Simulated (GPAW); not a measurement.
# Core-hole calculation of the O K edge in BaIrO3 (Pm-3m)

What does one-electron theory with a core hole give for the O K edge of BaIrO3 (Pm-3m)?

Main program and level: GPAW 26.7.0; X-ray absorption from dipole matrix elements to empty bands, plane-wave PAW LDA, without spin-orbit coupling.

### 1. The starting structure

Symmetry: Pm-3m, No. 221, cubic system. Conventional cell: a = 4.101 Å, b = 4.101 Å, c = 4.101 Å, α = 90.00°, β = 90.00°, γ = 90.00°. Ir has 6 O at 2.05 Å nearest. Ba has 12 O at 2.90 Å nearest. Nearest to O lie 2 Ir at 2.05 Å and 4 Ba at 2.90 Å. Farther neighbours and most contacts between anions are not listed.

Coordinates:

```xyz
5
Lattice="4.1009 0.0000 0.0000 0.0000 4.1009 0.0000 0.0000 0.0000 4.1009" Properties=species:S:1:pos:R:3 pbc="T T T"
Ir    0.0000    0.0000    0.0000
Ba    2.0505    2.0505    2.0505
O     0.0000    0.0000    2.0505
O     0.0000    2.0505    0.0000
O     2.0505    0.0000    0.0000
```

### 2. The field without a hole

A plain self-consistent run shows whether there is a gap, which decides the set-up of the core-hole run.

Contents of scf.py:

```python
import numpy as np
from ase import Atoms
from ase.parallel import parprint, paropen
from gpaw import GPAW, PW, FermiDirac, Mixer, MixerDif, setup_paths
from gpaw.test import gen
setup_paths.insert(0, '.')
gen('O', name='nch1s', xcname='LDA', corehole=(1, 0, 0), write_xml=True)
from gpaw.mpi import world
world.barrier()

atoms = Atoms('IrBaO3',
    cell=[[4.1009, 0, 0],
     [0, 4.1009, 0],
     [0, 0, 4.1009]],
    scaled_positions=[[0, 0, 0],
     [0.5, 0.5, 0.5],
     [0, 0, 0.5],
     [0, 0.5, 0],
     [0.5, 0, 0]],
    pbc=True)
atoms.calc = calc = GPAW(legacy_gpaw=True, mode=PW(500, force_complex_dtype=True), xc='LDA', setups={2: 'nch1s'},
    kpts={'size': (6, 6, 6), 'gamma': True}, occupations=FermiDirac(0.05),
    charge=0, mixer=Mixer(0.1, 5, 50), maxiter=150,
    convergence={'density': 0.0001, 'eigenstates': 1e-6}, txt='scf.txt')
energy = atoms.get_potential_energy() + calc.get_reference_energy()
ef = calc.get_fermi_level()
out = dict(energy=energy, fermi=ef, forces=atoms.get_forces().tolist())
parprint(f'all-electron energy {energy:.4f} eV, Fermi level {ef:.4f} eV')
ev = np.array([[calc.get_eigenvalues(k, s) for k in range(len(calc.get_ibz_k_points()))] for s in range(calc.get_number_of_spins())])
out['homo'], out['lumo'], out['counts'] = ev[ev < ef].max(), ev[ev > ef].min(), sorted(set((ev < ef).sum((0, 2)).tolist()))
out['filled'] = (ev[:, 0] < ef).sum(1).tolist()
import json
with paropen('out.json', 'w') as f:
    json.dump(out, f)
```

Launch:

```sh
OMP_NUM_THREADS=1 mpirun -n 4 gpaw python scf.py
```

Numbers of over 12 decimals in the logs are rounded to 6 here.

Output:

```text
Input parameters:
  convergence: {density: 0.0001,
                eigenstates: 1e-06}
  kpts: {gamma: True,
         size: (6, 6, 6)}
  maxiter: 150
  mixer: {backend: pulay,
          beta: 0.1,
          method: separate,
          nmaxold: 5,
          weight: 50}
  mode: {ecut: 500.0,
         force_complex_dtype: True,
         name: pw}
  occupations: {fixmagmom: False,
                name: fermi-dirac,
                width: 0.05}
  setups: {2: nch1s}

Initialize ...

[... PAW data sets ...]

Reference energy: -711403.735719  # eV

Spin-paired calculation

[... convergence settings ...]
Symmetries present (total): 16
  [... symmetry matrices ...]

216 k-points: 6 x 6 x 6 Monkhorst-Pack grid + [1/12,1/12,1/12]
40 k-points in the irreducible part of the Brillouin zone
       k-points in crystal coordinates                weights
   0:     0.00000000    0.00000000    0.00000000          1/216
   1:     0.00000000    0.00000000    0.16666667          2/216
   2:     0.00000000    0.00000000    0.33333333          2/216
   3:     0.00000000    0.00000000    0.50000000          1/216
   4:     0.16666667    0.00000000    0.00000000          4/216
   5:     0.16666667    0.00000000    0.16666667          8/216
   6:     0.16666667    0.00000000    0.33333333          8/216
   7:     0.16666667    0.00000000    0.50000000          4/216
   8:     0.16666667    0.16666667    0.00000000          4/216
   9:     0.16666667    0.16666667    0.16666667          8/216
          ...
  39:     0.50000000    0.50000000    0.50000000          1/216

Wave functions: Plane wave expansion
  Cutoff energy: 500.000 eV
  Number of coefficients (min, max): 1736, 1775
  Pulay-stress correction: 0.000000 eV/Ang^3 (de/decut=0.000000)
  Using FFTW library
  Wavefunction extrapolation:
    Improved wavefunction reuse through dual PAW basis

Occupation numbers: Fermi-Dirac:
  width: 0.0500  # eV

Eigensolver
   Davidson(niter=2)

Densities:
  Coarse grid: 24*24*24 grid
  Fine grid: 48*48*48 grid
  Total Charge: 0.000000

Density mixing:
  Method: separate
  Backend: pulay
  Linear mixing parameter: 0.1
  old densities: 5
  Width of damping distribution: 1.1
  Damping of long wavelength oscillations: 50

[... Hamiltonian set-up ...]
Number of atoms: 5
Number of atomic orbitals: 29
Number of bands in calculation: 29
Number of valence electrons: 43
Bands to converge: occupied

... initialized

Initializing position-dependent things.

Density initialized from atomic densities
Creating initial wave functions:
  29 bands from LCAO basis set

Positions:
   0 Ir     0.000000    0.000000    0.000000    ( 0.0000,  0.0000,  0.0000)
   1 Ba     2.050450    2.050450    2.050450    ( 0.0000,  0.0000,  0.0000)
   2 O      0.000000    0.000000    2.050450    ( 0.0000,  0.0000,  0.0000)
   3 O      0.000000    2.050450    0.000000    ( 0.0000,  0.0000,  0.0000)
   4 O      2.050450    0.000000    0.000000    ( 0.0000,  0.0000,  0.0000)

Unit cell:
           periodic     x           y           z      points  spacing
  1. axis:    yes    4.100900    0.000000    0.000000    24     0.1709
  2. axis:    yes    0.000000    4.100900    0.000000    24     0.1709
  3. axis:    yes    0.000000    0.000000    4.100900    24     0.1709

  Lengths:   4.100900   4.100900   4.100900
  Angles:   90.000000  90.000000  90.000000

Effective grid spacing dv^(1/3) = 0.1709

iter:   1   -40.741306
iter:   2   -38.802768   -0.87  -1.06
iter:   3   -37.628588   -0.98  -1.21
iter:   4   -37.625468   -2.20  -1.49
iter:   5   -37.751796   -1.73  -1.51
iter:   6   -37.550235   -1.92  -1.84
iter:   7   -37.552627   -3.09  -2.39
iter:   8   -37.546208c  -3.93  -2.35
iter:   9   -37.544597c  -4.00  -2.65
iter:  10   -37.544443c  -4.78  -2.97
iter:  11   -37.544313c  -4.63  -3.07
iter:  12   -37.544397c  -5.29  -3.67
iter:  13   -37.544369c  -6.58c -3.82
iter:  14   -37.544351c  -6.98c -4.03c

Converged after 14 iterations.

Dipole moment: (0.000000, 0.000000, 0.000000) |e|*Ang

Energy contributions relative to reference atoms: (reference = -711403.735719)

Kinetic:         +3.297498
Potential:       -2.227432
External:        +0.000000
XC:             -38.219717
Entropy (-ST):   -0.049570
Local:           -0.369914
SIC:             +0.000000
--------------------------
Free energy:    -37.569136
Extrapolated:   -37.544351

Showing only first 2 kpts
 Kpt  Band  Eigenvalues  Occupancy
  0    19      6.64399    2.00000
  0    20      6.64399    2.00000
  0    21      6.64399    2.00000
  0    22      8.22399    1.99998

  1    19      6.29305    2.00000
  1    20      7.26273    2.00000
  1    21      7.26273    2.00000
  1    22      8.22557    1.99998

Fermi level: 8.80755

No gap
No difference between direct/indirect transitions

Forces in eV/Ang:
  0 Ir    0.00000    0.00000    0.00000
  1 Ba    0.00000    0.00000    0.00000
  2 O     0.00000   -0.00000    0.00000
  3 O     0.00000    0.00000    0.00000
  4 O     0.00000    0.00000    0.00000
Scalar-relativistic atomic LDA calculation for O (Oxygen, Z=8)
Core hole in 1s state (1s occupation: 2.0)
300 radial gridpoints.
|------------------------------------------------|
|------------------------------------------------|
[... the atom generator's iteration count ...]

Energy contributions:
-------------------------
Kinetic:      +74.266897
XC:            -7.772280
Potential:   -141.018865
-------------------------
Total:        -74.524248

state      eigenvalue         ekin         rmax
-----------------------------------------------
1s^2.0 :   -18.772897    28.821965        0.130
2s^2.0 :    -0.872866     3.204810        0.874
2p^4.0 :    -0.337925     2.553337        0.813
-----------------------------------------------
(units: Bohr and Hartree)

Generating PAW setup
Kinetic energy of the core from tauc = 57.689706
Cutoffs:
rc(s)=1.300
rc(p)=1.130
rc(d)=1.170
rc(vbar)=1.300
rc(comp)=1.260
rc(nct)=1.300

Kinetic energy of the core states: 57.643930
Charge: 0.0
Core electrons: 2.0
Valence electrons: 6.0
Pseudo-core charge: 0.000776
Shape function alpha=6.299
Pseudo-electron charge 5.666261
state    eigenvalue         norm
--------------------------------
2s(2) :    -0.872866     1.079797
*s    :     0.127134
2p(4) :    -0.337925     0.876472
*p    :     0.662075
*d    :     0.000000
--------------------------------

Diagonalizing with gridspacing h=0.050

state   all-electron     PAW
-------------------------------
2s:      -0.872866    -0.873954
2p:      -0.337925    -0.341740
*d:                    0.050276
*f:                    0.077289
-------------------------------
all-electron energy -711441.2801 eV, Fermi level 8.8075 eV
```

It took 14 s on 4 MPI ranks of AMD EPYC 7R32 (Zen 2), shared host; peak memory 0.21 GiB.

The mesh shows no gap, so the system is treated as a metal and the core electron is put at the Fermi level (neutral cell).

### 3. Spectrum without a core hole, O atom 3

Without a hole the spectrum is the empty density of states of the right symmetry on the absorber, weighted by matrix elements. It needs only the small cell and serves as the baseline. The data set with a hole of occupation 0 only carries the core orbital.

The absorber has 2 Ir at 2.05 Å (linear, site symmetry 4/mmm).

Contents of xas.py:

```python
import numpy as np
from ase import Atoms
from ase.parallel import parprint, paropen
from gpaw import GPAW, PW, FermiDirac, Mixer, MixerDif, setup_paths
from gpaw.test import gen
setup_paths.insert(0, '.')
gen('O', name='nch1s', xcname='LDA', corehole=(1, 0, 0), write_xml=True)
from gpaw.mpi import world
world.barrier()

atoms = Atoms('IrBaO3',
    cell=[[4.1009, 0, 0],
     [0, 4.1009, 0],
     [0, 0, 4.1009]],
    scaled_positions=[[0, 0, 0],
     [0.5, 0.5, 0.5],
     [0, 0, 0.5],
     [0, 0.5, 0],
     [0.5, 0, 0]],
    pbc=True)
atoms.calc = calc = GPAW(legacy_gpaw=True, mode=PW(500, force_complex_dtype=True), xc='LDA', setups={2: 'nch1s'},
    kpts={'size': (8, 8, 8), 'gamma': True}, occupations=FermiDirac(0.1),
    charge=0, mixer=Mixer(0.1, 5, 50), maxiter=150,
    convergence={'density': 0.0001, 'eigenstates': 1e-6}, txt='scf.txt')
energy = atoms.get_potential_energy() + calc.get_reference_energy()
ef = calc.get_fermi_level()
out = dict(energy=energy, fermi=ef, forces=atoms.get_forces().tolist())
parprint(f'all-electron energy {energy:.4f} eV, Fermi level {ef:.4f} eV')
ev = np.array([[calc.get_eigenvalues(k, s) for k in range(len(calc.get_ibz_k_points()))] for s in range(calc.get_number_of_spins())])
out['homo'], out['lumo'], out['counts'] = ev[ev < ef].max(), ev[ev > ef].min(), sorted(set((ev < ef).sum((0, 2)).tolist()))
out['filled'] = (ev[:, 0] < ef).sum(1).tolist()

from ase.units import Ha
from gpaw.xas import dipole_matrix_elements
nb = int(calc.get_number_of_electrons() / 2) + 49
top, nb = nb, nb + 8 + nb // 12
nscf = calc.fixed_density(kpts={'size': (6, 6, 6), 'gamma': True}, nbands=nb,
    convergence={'bands': top, 'eigenstates': 5e-3}, maxiter=60, txt='nscf.txt')
cell = atoms.cell.array
ops = [cell.T @ U.T @ np.linalg.inv(cell.T) for U in nscf.wfs.kd.symmetry.op_scc]
E = np.arange(-25, 34, 0.1)
fwhm = np.interp(E, [4, 25], [0.9, 3.5])
Y, X, zero, highest = 0, 0, 1e9, 1e9
for spin in range(nscf.get_number_of_spins()):
    wfs = nscf.wfs
    mine = wfs.bd.get_slice()  # this rank's bands
    A = dipole_matrix_elements(wfs.setups[2])
    eps = np.zeros((wfs.kd.nibzkpts, nb))
    d = np.zeros((3, A.shape[1], wfs.kd.nibzkpts, nb), complex)
    for kpt in wfs.kpt_u:
        if kpt.s == spin and 2 in kpt.P_ani:
            eps[kpt.k, mine] = kpt.eps_n * Ha
            d[:, :, kpt.k, mine] = (kpt.weight * wfs.nspins / 2) ** 0.5 * np.inner(A, kpt.P_ani[2])
    world.sum(eps)
    world.sum(d)
    T = np.einsum('amkn,bmkn->abkn', d, d.conj()).real
    T = sum(np.einsum('ai,ijkn,bj->abkn', R, T, R) for R in ops) / len(ops)
    empty = eps > ef
    zero, highest = min(zero, eps[empty].min()), min(highest, eps[:, top - 1].min())
    lines = [(eps, T, empty)] if spin == 0 else lines + [(eps, T, empty)]
for eps, T, empty in lines:
    f = np.einsum('aakn->akn', T).reshape(3, -1)
    x = eps.ravel() - zero
    w = np.interp(x, E, fwhm) / 2.35482
    g = np.exp(-0.5 * ((E[:, None] - x) / w) ** 2) / (w * (2 * np.pi) ** 0.5)
    Y = Y + (f * empty.ravel()) @ g.T
    X = X + (f * ~empty.ravel()) @ g.T
out.update(E=E.round(2).tolist(), xas=Y.tolist(), xes=X.tolist(), zero=zero, valid=highest - zero, nk=len(eps), nb=nb)
for i in range(0, len(E), 10):
    parprint(f'{E[i]:7.2f}', *(f'{v:10.3e}' for v in Y[:, i]))
import json
with paropen('out.json', 'w') as f:
    json.dump(out, f)
```

Launch:

```sh
OMP_NUM_THREADS=1 mpirun -n 4 gpaw python xas.py
```

Output:

```text
Input parameters:
  convergence: {density: 0.0001,
                eigenstates: 1e-06}
  kpts: {gamma: True,
         size: (8, 8, 8)}
  maxiter: 150
  mixer: {backend: pulay,
          beta: 0.1,
          method: separate,
          nmaxold: 5,
          weight: 50}
  mode: {ecut: 500.0,
         force_complex_dtype: True,
         name: pw}
  occupations: {fixmagmom: False,
                name: fermi-dirac,
[...]
*p    :     0.662075
*d    :     0.000000
--------------------------------

Diagonalizing with gridspacing h=0.050

state   all-electron     PAW
-------------------------------
2s:      -0.872866    -0.873954
2p:      -0.337925    -0.341740
*d:                    0.050276
*f:                    0.077289
-------------------------------
all-electron energy -711441.2792 eV, Fermi level 8.8207 eV
[...]
32.00  8.747e-05  8.747e-05  9.150e-05
  33.00  7.291e-05  7.291e-05  1.052e-04
[key lines of the parts left out:]
Converged after 18 iterations.
Dipole moment: (0.000000, 0.000000, 0.000000) |e|*Ang
Free energy:    -37.619744
Fermi level: 8.82074
```

Wall time 35 s (4 MPI ranks); peak memory 0.3 GiB.

The O K spectrum, O atom 3, no core hole (energy from the lowest empty level; intensity scaled to a mean of 1 over the first 20 eV):

```csv
E (eV),intensity
-2.00,0.00
-1.25,0.00
-0.50,0.32
0.25,1.29
1.00,0.68
1.75,0.73
2.50,0.64
3.25,0.53
4.00,1.27
4.75,1.17
5.50,1.41
6.25,1.56
7.00,1.65
7.75,1.24
8.50,0.83
9.25,1.04
10.00,1.36
10.75,1.29
11.50,1.05
12.25,1.02
13.00,1.08
13.75,1.03
14.50,0.82
15.25,0.70
16.00,0.76
16.75,0.88
17.50,0.92
18.25,0.85
19.00,0.68
19.75,0.52
20.50,0.43
21.25,0.41
22.00,0.40
22.75,0.39
23.50,0.38
24.25,0.37
25.00,0.38
25.75,0.40
26.50,0.45
27.25,0.53
28.00,0.64
28.75,0.75
29.50,0.84
30.25,0.92
31.00,0.97
31.75,0.98
```

Main maxima below 24 eV (height): 0.2 eV (1.30), 4.1 eV (1.28), 6.9 eV (1.66), 10.2 eV (1.38), 13.2 eV (1.08) and 17.5 eV (0.92). A K edge sees empty p states; the first features are O p mixed into the empty d states of the Ir neighbours, and the broad ones above probably into the cations' higher empty bands.

The same matrix elements for filled bands give the O K emission of O atom 3 (ground-state approximation; energy from the lowest empty level, largest value 1):

```csv
E (eV),emission
-24.00,0.00
-23.25,0.00
-22.50,0.00
-21.75,0.00
-21.00,0.00
-20.25,0.00
-19.50,0.00
-18.75,0.00
-18.00,0.00
-17.25,0.00
-16.50,0.00
-15.75,0.00
-15.00,0.00
-14.25,0.00
-13.50,0.00
-12.75,0.00
-12.00,0.02
-11.25,0.01
-10.50,0.00
-9.75,0.00
-9.00,0.00
-8.25,0.09
-7.50,0.29
-6.75,0.17
-6.00,0.39
-5.25,0.59
-4.50,0.37
-3.75,0.26
-3.00,0.85
-2.25,0.79
-1.50,0.31
-0.75,0.29
0.00,0.25
0.75,0.02
1.50,0.00
2.25,0.00
3.00,0.00
```

Emission maxima: -7.4 eV (0.31), -5.4 eV (0.60), -2.6 eV (1.00) and -0.4 eV (0.36).

### 4. Supercell without a hole, the energy reference

The photon energy needs a difference of total energies, so the cell and mesh of the coming hole run are first run without a hole.

Edit scf.py of step 2 so:

```diff
@@ -10,14 +10,19 @@
 
-atoms = Atoms('IrBaO3',
-    cell=[[4.1009, 0, 0],
-     [0, 4.1009, 0],
-     [0, 0, 4.1009]],
+atoms = Atoms('Ir2Ba2O6',
+    cell=[[4.1009, 0, 4.1009],
+     [0, 4.1009, 4.1009],
+     [0, -4.1009, 4.1009]],
     scaled_positions=[[0, 0, 0],
-     [0.5, 0.5, 0.5],
-     [0, 0, 0.5],
-     [0, 0.5, 0],
-     [0.5, 0, 0]],
+     [0, 0.5, 0.5],
+     [0.5, 0.25, 0.75],
+     [0.5, 0.75, 0.25],
+     [0, 0.25, 0.25],
+     [0, 0.75, 0.75],
+     [0, 0.25, 0.75],
+     [0, 0.75, 0.25],
+     [0.5, 0.75, 0.75],
+     [0.5, 0.25, 0.25]],
     pbc=True)
-atoms.calc = calc = GPAW(legacy_gpaw=True, mode=PW(500, force_complex_dtype=True), xc='LDA', setups={2: 'nch1s'},
-    kpts={'size': (6, 6, 6), 'gamma': True}, occupations=FermiDirac(0.05),
+atoms.calc = calc = GPAW(legacy_gpaw=True, mode=PW(500, force_complex_dtype=True), xc='LDA', setups={4: 'nch1s'},
+    kpts={'size': (5, 5, 5), 'gamma': True}, occupations=FermiDirac(0.1),
     charge=0, mixer=Mixer(0.1, 5, 50), maxiter=150,
```

Launch:

```sh
OMP_NUM_THREADS=1 mpirun -n 4 gpaw python scf.py
```

Output:

```text
Input parameters:
  convergence: {density: 0.0001,
                eigenstates: 1e-06}
  kpts: {gamma: True,
         size: (5, 5, 5)}
  maxiter: 150
  mixer: {backend: pulay,
          beta: 0.1,
          method: separate,
          nmaxold: 5,
          weight: 50}
  mode: {ecut: 500.0,
         force_complex_dtype: True,
         name: pw}
  occupations: {fixmagmom: False,
                name: fermi-dirac,
[...]
2s(2) :    -0.872866     1.079797
*s    :     0.127134
2p(4) :    -0.337925     0.876472
*p    :     0.662075
*d    :     0.000000
--------------------------------

Diagonalizing with gridspacing h=0.050

state   all-electron     PAW
-------------------------------
2s:      -0.872866    -0.873954
2p:      -0.337925    -0.341740
*d:                    0.050276
*f:                    0.077289
-------------------------------
all-electron energy -1422882.5220 eV, Fermi level 8.8172 eV
[key lines of the parts left out:]
Converged after 15 iterations.
Dipole moment: (0.000000, 0.000000, -0.000000) |e|*Ang
Free energy:    -75.208033
Fermi level: 8.81724
```

Wall time 23 s (4 MPI ranks); peak memory 0.26 GiB; 93 s of CPU time.

Reference energy: -1422882.522 eV with the cores included.

(Part 1 of 2 ends here.)

[Banner, clock and machine lines of the logs are left out without a mark of their own.]

[Logs are printed without paths, hosts, clocks, repeated set-up lines and the standing remarks that a program may print on its own settings, such as how far it seeks lower states.]

[Hosts, paths, dates, database ids (printed as entryN), source tags and the programs' standing remarks are cut or masked in the printed files.]

[Lists of maxima count a maximum above −3 eV only where it reaches 4 % of the highest in the window and stands out from its surroundings by 2 % of it (1.5 % where it reaches 55 %); shoulders and weaker maxima are passed over, and of the rest the first, up to two pre-edge ones and the few strongest are named.]

[This study's Quantum ESPRESSO runs used version 7.5.]
